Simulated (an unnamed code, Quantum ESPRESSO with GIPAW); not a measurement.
# Ca3(PO4)2: which site gives which 43Ca line?

The values are calculated: DFT, PBEsol, plane-wave PAW (pslibrary 1.0.0 recipes), scalar-relativistic, GIPAW shieldings (Quantum ESPRESSO with GIPAW, a patched development version); field gradients by the unnamed code. To turn shieldings into shifts, lines fitted to measured solids are used. 43Ca: δ = (1116 − σ) / 1.218, zero at aqueous Ca2+, fitted to 5 measured values, from CaCl2, CaCrO4, Ca(OH)2, CaSO4·2H2O and CaO, with a scatter of 6.0 ppm r.m.s., with σ taken with the shape term of a sphere (7.8 ppm here). Kinds of site that fitted badly were split off after the misses were seen, so the scatter is that of the points kept. Spans are on the shift scale.

```
CELL_PARAMETERS angstrom
2.81086 -4.46006 0.00000
2.81086 4.46006 0.00000
-0.06787 0.00000 7.23349
ATOMIC_POSITIONS crystal
Ca 0.00848 0.99132 0.27304
Ca 0.00868 0.99152 0.72696
Ca 0.68815 0.31185 0.00000
P 0.34716 0.65284 0.00000
P 0.65164 0.34836 0.50000
O 0.23100 0.31929 0.99458
O 0.68071 0.76900 0.00542
O 0.25863 0.76248 0.82850
O 0.23752 0.74137 0.17150
O 0.74367 0.24768 0.31898
O 0.75232 0.25633 0.68102
O 0.32475 0.22076 0.50145
O 0.77924 0.67525 0.49855
```

The cell is a computed entry of the Materials Project; it need not be the form that is stable at ambient conditions. The coordinates shown are those after relaxation (atoms relaxed).

The Ca sites:

| site | atom no. | atoms in cell | site symmetry | surroundings | bonds (Å) |
| --- | --- | --- | --- | --- | --- |
| Ca(1) | 1 | 2 | 1 | CaO6 | 2.26 to 2.59 |
| Ca(2) | 3 | 1 | 2 | CaO8 | 2.37 to 3.05 |

The lines, in order of position:

| line | δ_iso (ppm) | relative area | span (ppm) | skew | \|C_Q\| (MHz) | η_Q |
| --- | --- | --- | --- | --- | --- | --- |
| A | 37 | 2 | 35 | -0.22 | 2.15 | 0.60 |
| B | 7 | 1 | 128 | 0.05 | 3.74 | 0.61 |

Simulated spectrum: 43Ca fast MAS, 18.8 T (53.9 MHz), central transition to second order, lines broadened by 3 ppm; rigid lattice, with dipolar and J couplings and satellite transitions left out.

```json
{"δ (ppm)": "51.1", "intensity": "0.00"}
{"δ (ppm)": "48.3", "intensity": "0.00"}
{"δ (ppm)": "45.4", "intensity": "0.01"}
{"δ (ppm)": "42.6", "intensity": "0.01"}
{"δ (ppm)": "40.0", "intensity": "0.02"}
{"δ (ppm)": "37.1", "intensity": "0.22"}
{"δ (ppm)": "34.3", "intensity": "0.80"}
{"δ (ppm)": "32.3", "intensity": "1.00"}
{"δ (ppm)": "31.7", "intensity": "0.96"}
{"δ (ppm)": "28.8", "intensity": "0.42"}
{"δ (ppm)": "26.0", "intensity": "0.10"}
{"δ (ppm)": "23.4", "intensity": "0.02"}
{"δ (ppm)": "20.5", "intensity": "0.01"}
{"δ (ppm)": "17.7", "intensity": "0.00"}
{"δ (ppm)": "14.8", "intensity": "0.00"}
{"δ (ppm)": "12.2", "intensity": "0.00"}
{"δ (ppm)": "9.4", "intensity": "0.00"}
{"δ (ppm)": "6.5", "intensity": "0.03"}
{"δ (ppm)": "3.9", "intensity": "0.09"}
{"δ (ppm)": "1.0", "intensity": "0.11"}
{"δ (ppm)": "-1.8", "intensity": "0.14"}
{"δ (ppm)": "-4.4", "intensity": "0.19"}
{"δ (ppm)": "-7.3", "intensity": "0.18"}
{"δ (ppm)": "-10.1", "intensity": "0.20"}
{"δ (ppm)": "-13.0", "intensity": "0.12"}
{"δ (ppm)": "-15.6", "intensity": "0.08"}
{"δ (ppm)": "-18.4", "intensity": "0.06"}
{"δ (ppm)": "-21.3", "intensity": "0.04"}
{"δ (ppm)": "-23.9", "intensity": "0.02"}
{"δ (ppm)": "-26.7", "intensity": "0.01"}
{"δ (ppm)": "-29.6", "intensity": "0.00"}
{"δ (ppm)": "-32.2", "intensity": "0.00"}
{"δ (ppm)": "-35.1", "intensity": "0.00"}
{"δ (ppm)": "-37.9", "intensity": "0.00"}
{"δ (ppm)": "-40.5", "intensity": "0.00"}
```

Most prominent maxima (ppm: height): 32.3: 1.00, -10.1: 0.20.

Q: Assign the lines to the sites.

By the calculation: A is Ca(1) (CaO6); B is Ca(2) (CaO8). The areas settle A and B, whose multiplicities are unique. The largest C_Q goes with Ca(2), whose bond lengths spread most.

Wall times in the study that this comes from, which may hold more runs than are used here (PBEsol, Ca3P2O8, 13 atoms), on shared hosts:

| program | run | k-mesh | cutoff | hardware | wall time |
| --- | --- | --- | --- | --- | --- |
| unnamed code | SCF and fields at the nuclei | 4×4×3 | 420 eV | 4 threads of Arm Neoverse V1 | 5.2 s |

Each time is that of one step. Some steps read the files of earlier runs, which need not all be listed here.

[Banner, clock, file and message-heading lines were taken out of the pw.x and gipaw.x logs.]

[Logs are printed without paths, hosts, clocks, repeated set-up lines and the standing remarks that a program may print on its own settings, such as how far it seeks lower states.]

[Hosts, paths, dates, database ids (printed as entryN), source tags and the programs' standing remarks are cut or masked in the printed files.]

[This study's Quantum ESPRESSO runs used a patched development version (8.0dev).]
